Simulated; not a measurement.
# The substitutional impurity Ge_Sr in SrO (Fm-3m) at charge 0, part 2 of 2

Wanted: the geometry of Ge_Sr at charge 0 in SrO (Fm-3m), and the states that it brings. We take a cell of 54 host atoms with 1 Sr taken out and 1 Ge put in.

Plane-wave PAW DFT, r2SCAN; relaxation and single points of a defect supercell.

So far. Step 2 (Geometry, r2SCAN): Among the atoms that came to bonding distance: O46–Ge27 2.02 Å (from 2.58); O48–Ge27 2.02 Å (from 2.58); O52–Ge27 2.02 Å (from 2.58).

### Step 3. Levels and charges at this geometry

Level of this step: plane-wave PAW DFT, r2SCAN; single point of a neutral defect supercell on the structure relaxed with r2SCAN; PAW set soft_1.

Defect states can disperse in a cell of this size, so the energy is taken again at a 2×2×2 shifted mesh, on the relaxed structure. This run also reports how far each state near the gap is spread.

The sampling is now a 2×2×2 shifted mesh.

Input file q0.point/input.yaml:

```yaml
crystal:
  checkpoint: "../q0.relax.run"
  host: checkpoint
basis:
  ecutwfc: 500
  xc_grid: 2
hamiltonian:
  xc: r2scan
  pseudopotentials: { kind: paw, paw: { folder: soft_1 } }
kpoints:
  mp_grid: { grid: [2, 2, 2], shift: [0.5, 0.5, 0.5] }
scf:
  occupations: { method: fermi_dirac, width: 0.01 }
  max_iter: 80
output:
  forces: true
  eigenvalues: true
  charged_corrections:
    epsilon: 3.86
    static_epsilon: 21.43
    defect_position: [0.5, 0.5, 0.5]
  eigenstates: { localisation: true }
  populations: true
  band_densities: [{ bands: [v1, v1] }, { bands: [c1, c1] }]
  write_density: true
  write_potential: true
  volumetric_format: npy
  elf: true
checkpoint:
  read: "../q0.relax.run"
  write: "../q0.point.run"
  compress: false
  write_wavefunctions: false
  write_every: 100000
```

On the command line:

```console
$ dft run input.yaml --threads 8 --pin off --max-ram 15073MiB --backend cpu --events-out ev --progress --plain --runs-dir out
```

Numbers of over 12 decimals in the logs are rounded to 6 here.

What it wrote:

```text
[...]
crystal.checkpoint: the structure is that of <dir>, a `relax` run, at its step 11: its result, under r2scan at a charge of 0 e; 54 atoms read, 0 with a starting moment; crystal.structure_sha256 for this input is
[...]
Crystal: 54 atoms, lattice volume = 927.516 Å³
Basis set: ecut = 500 eV, 23505 PW (Γ), exchange–correlation on 160×160×160 points (8 copies of the dense FFT grid, shifted against one another)
Bands: 272, of which v1, the nominal top of the filled ones, is band 218 counted from 1 (217 counted from 0)
Symmetry: 1 space group operations
[...]
k-points: 4 of 8 (time reversal used)
[...]
Stability of the state it starts from, as read at its close in the unpolarized treatment: not read negative (Ritz values of 1 − χ₀K, real part plus size of imaginary part, from 1.0 to 1.3, by its mixing steps under no symmetry)
[...]
SCF iter   6: F=-112174.409143 eV  HF=-112174.409143 eV  |F-HF|=4.71e-9  |Δ(HF+E_count)|=   1.74e-7  Δρ=2.18e-6  dr2=3.14e-8  dr2_τ=5.25e-9  ethr=2.29e-11  ⟨swp⟩=19.8  Hψ=11178  notcnv=0
SCF 1 converged in 6 iterations: F = -112174.409143 eV  dr2 = 3.14e-8
[...]
SCF converged after 6 iterations
Free energy (F): -112174.409143 eV
[...]
Internal energy: -112174.409143 eV  (E = F + TS)
E sigma→0 (E₀):  -112174.409143 eV
Fermi energy:    10.108585 eV
[...]
--- Forces (eV/Å), atoms counted from 1 ---
  atom   1  Sr    -0.00323058     0.00136790     0.00093324
  atom   2  O      0.00248258     0.00005779     0.00030048
  [... 6 atoms left out ...]
  atom   9  Sr     0.00095792    -0.00020299    -0.00054051
  [... 1 atom left out ...]
  atom  11  Sr    -0.00061690     0.00070487    -0.00086640
  [... 3 atoms left out ...]
  atom  15  Sr    -0.00043040    -0.00203462     0.00040255
  [... 11 atoms left out ...]
  atom  27  Ge     0.02548285    -0.02308778    -0.02155623
  [... 2 atoms left out ...]
  atom  30  O     -0.01706105     0.00021997    -0.01984633
  [... 3 atoms left out ...]
  atom  34  O     -0.01807327    -0.01916597     0.00044218
  [... 1 atom left out ...]
  atom  36  O      0.01817792     0.01869156     0.01840751
  [... 9 atoms left out ...]
  atom  46  O     -0.03874863    -0.01810383    -0.01653104
  [... 1 atom left out ...]
  atom  48  O      0.01704748     0.03931712     0.00205693
  [... 3 atoms left out ...]
  atom  52  O      0.01502842     0.00266278     0.03956760
  [... 2 atoms left out ...]
  max |Σ_I F_I| component: 9.93e-3 eV/Å
--- Band table (eV) ---
[...]
[... further k-points left out ...]
--- Löwdin populations: 54 sites ---
  site symbol       q [e]
     0     Sr      8.3321
     1      O      7.3782
  [... 6 atoms left out ...]
     8     Sr      8.3292
  [... 1 atom left out ...]
    10     Sr      8.3290
  [... 3 atoms left out ...]
    14     Sr      8.3290
  [... 11 atoms left out ...]
    26     Ge     13.4915
  [... 2 atoms left out ...]
    29      O      7.3604
  [... 3 atoms left out ...]
    33      O      7.3605
  [... 1 atom left out ...]
    35      O      7.3606
  [... 9 atoms left out ...]
    45      O      7.1261
  [... 1 atom left out ...]
    47      O      7.1262
  [... 3 atoms left out ...]
    51      O      7.1263
  [... 2 atoms left out ...]
  spilling = 0.017413 (of n_electrons = 436.000000)
--- Band densities, each state counted as filled ---
  window                                       electrons  max residual (eV)  cut levels
  bands: [v1, v1]                               2.000000             3.3e-9           0
  bands: [c1, c1]                               2.000000             1.9e-4           0
```

The job ended after 59 s (8 threads of Arm Neoverse V2, shared host; peak memory 5.9 GiB; 7.7 min of CPU time).

In the SCF lines HF is the Harris–Foulkes energy and dr2 the Hartree energy of the density residual, in eV; the loop may stop once dr2 is under the threshold and the program's other checks hold. Hψ counts applications of the Hamiltonian.

Under r2SCAN at a 2×2×2 shifted mesh the largest force component on this structure is 0.04 eV/Å.

From eigenstates.tsv, first k-point; energies on the run's zero. The participation number counts the atoms that a state is spread over, of 54; bands count from 0.

```csv
spin,band,energy (eV),occupation,participation,largest share on,share
both,212,7.274,2.00,15.7,O30,0.13
both,213,7.291,2.00,22.0,O36,0.08
both,214,7.294,2.00,21.3,O38,0.10
both,215,7.383,2.00,7.9,O30,0.24
both,216,7.388,2.00,7.3,O36,0.32
both,217,8.643,2.00,6.5,Ge27,0.31
both,218,11.764,0.00,47.7,Sr19,0.03
both,219,11.780,0.00,47.0,Sr53,0.03
both,220,11.781,0.00,47.3,Sr49,0.03
both,221,12.202,0.00,44.5,Sr41,0.04
both,222,12.221,0.00,47.0,Sr41,0.04
```

Under r2SCAN at the first k-point of a 2×2×2 shifted mesh, the highest filled state is spread over 7 of 54 atoms, and the lowest empty one, 3.12 eV above it, is spread over 48 of 54 atoms.

Löwdin populations of the atoms near the centre, and their excess over far atoms of the same element, which can also hold differences between inequivalent host sites (the log counts sites from 0):

```csv
atom,distance from the centre (Å),electrons,excess
Ge27,0.50,13.491,-
O48,2.29,7.126,-0.248
O52,2.30,7.126,-0.248
O46,2.30,7.126,-0.248
O30,2.85,7.360,-0.014
O36,2.85,7.361,-0.014
O34,2.86,7.360,-0.014
Sr11,3.53,8.329,-0.002
```

Smooth density of the highest filled band in the ac plane at fractional y = 0.500, through the centre, with atoms of Sr and Ge within 0.45 Å of it.

Values in Å⁻³, 13 rows by 16 columns, each cell a mean:
```
 0.00  0.00  0.00  0.00  0.00  0.00  0.00  0.00  0.00  0.00  0.00  0.00  0.00  0.00  0.00  0.00
 0.00  0.00  0.00  0.00  0.00  0.00  0.00  0.00  0.00  0.00  0.00  0.00  0.00  0.00  0.00  0.00
 0.00  0.00  0.00  0.00  0.00  0.00  0.00  0.00  0.00  0.00  0.00  0.00  0.00  0.00  0.00  0.00
 0.00  0.00  0.00  0.00  0.00  0.00  0.00  0.00  0.00  0.00  0.00  0.00  0.00  0.00  0.00  0.00
 0.00  0.00  0.00  0.00  0.00  0.00  0.01  0.02  0.00  0.00  0.00  0.00  0.00  0.00  0.00  0.00
 0.00  0.00  0.00  0.00  0.00  0.01  0.05  0.15  0.10  0.01  0.00  0.00  0.00  0.00  0.00  0.00
 0.00  0.00  0.00  0.00  0.00  0.00  0.04  0.19 -0.01  0.00  0.00  0.00  0.00  0.00  0.00  0.00
 0.00  0.00  0.00  0.00  0.00  0.00  0.00  0.04  0.09  0.04  0.00  0.00  0.00  0.00  0.00  0.00
 0.00  0.00  0.00  0.00  0.00  0.00  0.00  0.00  0.01  0.01  0.00  0.00  0.00  0.00  0.00  0.00
 0.00  0.00  0.00  0.00  0.00  0.00  0.00  0.00  0.00  0.00  0.00  0.00  0.00  0.00  0.00  0.00
 0.00  0.00  0.00  0.00  0.00  0.00  0.00  0.00  0.00  0.00  0.00  0.00  0.00  0.00  0.00  0.00
 0.00  0.00  0.00  0.00  0.00  0.00  0.00  0.00  0.00  0.00  0.00  0.00  0.00  0.00  0.00  0.00
 0.00  0.00  0.00  0.00  0.00  0.00  0.00  0.00  0.00  0.00  0.00  0.00  0.00  0.00  0.00  0.00
```
Columns run along a (10.9 Å), rows up along c (10.9 Å). Atoms in or near the plane, at fractional coordinates: Sr at (0.17, 0.16), Sr at (0.18, 0.50), Sr at (0.18, 0.82), Sr at (0.50, 0.17), Ge at (0.56, 0.48), Sr at (0.50, 0.83), Sr at (0.84, 0.16), Sr at (0.84, 0.50), Sr at (0.83, 0.83).

Smooth density of the lowest empty band in the ac plane at fractional y = 0.500, through the centre, with atoms of Sr and Ge within 0.45 Å of it.

Values in units of 1e-3 Å⁻³, 13 rows by 16 columns, each cell a mean:
```
2.1 2.5 3.2 2.9 2.7 2.7 3.2 3.5 2.3 2.0 2.1 2.9 4.4 3.7 3.0 2.6
2.4 3.2 2.9 3.4 2.5 2.5 3.9 3.3 2.9 2.5 2.0 2.6 3.8 3.2 3.7 2.5
1.9 2.6 2.5 1.2 2.7 2.1 2.6 2.8 2.0 4.6 2.9 2.7 3.7 2.3 3.3 2.5
1.8 1.9 2.9 3.2 2.0 1.6 1.5 1.8 2.6 3.2 2.9 2.7 2.7 3.9 4.8 2.8
2.5 2.0 2.5 2.9 2.1 1.0 0.6 0.6 1.0 1.5 2.0 2.5 2.6 2.9 3.8 3.5
3.2 4.3 3.1 3.4 2.0 0.8 0.2 0.1 0.4 0.9 1.2 2.3 3.9 3.3 3.9 3.2
1.9 2.8 2.2 1.2 2.3 1.0 0.3 0.1 0.5 0.8 1.0 1.3 3.4 1.5 2.0 2.1
2.6 2.8 4.0 3.2 3.5 2.5 1.3 0.6 0.4 0.5 1.3 1.6 2.5 4.0 3.6 3.2
2.7 3.4 3.2 2.3 1.9 2.5 2.6 1.6 1.0 0.8 0.7 1.2 2.0 2.3 2.3 2.3
2.7 4.1 4.8 2.9 2.0 2.1 3.5 3.9 2.4 1.6 1.3 1.4 3.0 3.8 2.6 2.3
2.5 4.1 1.6 2.7 2.8 2.2 3.2 2.3 1.9 3.2 2.0 2.2 3.4 1.8 3.2 2.4
2.2 2.7 3.7 4.2 4.2 2.9 2.9 3.8 3.7 4.3 2.8 2.4 3.0 2.9 2.1 2.4
1.9 2.4 2.9 3.7 3.2 2.7 2.8 2.6 2.5 2.7 2.6 2.8 2.9 3.1 3.1 2.0
```
Columns run along a (10.9 Å), rows up along c (10.9 Å). Atoms in or near the plane, at fractional coordinates: Sr at (0.17, 0.16), Sr at (0.18, 0.50), Sr at (0.18, 0.82), Sr at (0.50, 0.17), Ge at (0.56, 0.48), Sr at (0.50, 0.83), Sr at (0.84, 0.16), Sr at (0.84, 0.50), Sr at (0.83, 0.83).

ELF in the ac plane at fractional y = 0.500, through the centre, with atoms of Sr and Ge within 0.45 Å of it. It is the smooth field of the valence electrons, not physical close to the nuclei.

Ten even steps from '0' (0.02) to '9' (0.85), each cell a mean:
```
0000000010000110001100011100010
0047752011015886301100378751011
0179998400017999950000599898300
0069636950006962695000398338820
0028833893001795499300059747960
0002799994000269999300004899961
0110147873000003565100210146530
0000000110000000000000000000000
0001100000002331001100011100010
0158873000026886322210268751011
0179989710027987542110399898400
0059715971016985333210179427940
0017954894002786342221038846971
0001699994000267532223202799982
0110025641000013443223320036640
0000000000000000122211221000000
0001100010001220002210000000010
0168862011015998400110157741011
0289889500017988971000389998300
0179526950005961596100289438830
0028845981001796599300049736971
0002799982000158998300103899982
0110035641011001453100210146741
0000000000000000000000000000000
```
Columns run along a (10.9 Å), rows up along c (10.9 Å). Atoms in or near the plane, at fractional coordinates: Sr at (0.17, 0.16), Sr at (0.18, 0.50), Sr at (0.18, 0.82), Sr at (0.50, 0.17), Ge at (0.56, 0.48), Sr at (0.50, 0.83), Sr at (0.84, 0.16), Sr at (0.84, 0.50), Sr at (0.83, 0.83).

From the caveats of place-levels on the r2SCAN run of this state at a 2×2×2 shifted mesh, each cut to its opening words:

- charge 0: its alignment with the host at atomic sites is doubtful: the cell is too small to show whether the defect's potential has decayed: take a larger one
- charge 0: the far atoms show a dipole or second moment of the defect's charge, for which the correction takes or leaves out 0.109 eV: further moments aren't read, and [...]

### Step 4. What came out

```json
{
  "charge": "0",
  "total moment": "none, the run has no spin polarisation",
  "energy gained in the first finished relaxation of this state as set up": "1.16 eV, from the randomly displaced start",
  "largest displacement from the ideal sites": "0.50 Å",
  "neighbours of Ge27": "O 2.02, O 2.02, O 2.02, O 3.17, O 3.17, O 3.17 Å",
  "move of Ge27 off its site": "0.50 Å",
  "highest filled state at the first k-point": "spread over 7 of 54 atoms",
  "lowest empty state at the first k-point": "3.12 eV above it, spread over 48 of 54 atoms"
}
```

At charge 0 the cell relaxes by 1.16 eV from its start (a figure that depends in part on that start) in its first finished relaxation; after the last one (r2SCAN) atoms stand up to 0.50 Å from the ideal sites; at the first k-point the highest filled state is spread over 7 of 54 atoms and the lowest empty one lies 3.12 eV above it. place-levels (r2SCAN) holds charge 0 at 0 μB, and puts (+1/0) at 1.53 eV and (0/−1) at 3.86 eV above the valence top, with a gap of 3.80 eV. The energy fell by 1.159 eV from the randomly displaced start; against the sites as typed, Ge27 ends farthest off, by 0.50 Å, once the mean shift is taken out. Limits: r2SCAN makes the gap too small and tends to spread out bound carriers.

[Logs are printed without paths, hosts, clocks, repeated set-up lines and the standing remarks that a program may print on its own settings, such as how far it seeks lower states.]

[Hosts, paths, dates, database ids (printed as entryN), source tags and the programs' standing remarks are cut or masked in the printed files.]

[A defect's name tells the site on which it was built; relaxed atoms can leave that site.]

[For some hosts the program warned that the k-mesh of the response run may be too coarse for force constants and the static dielectric constant; such warnings are not shown here.]
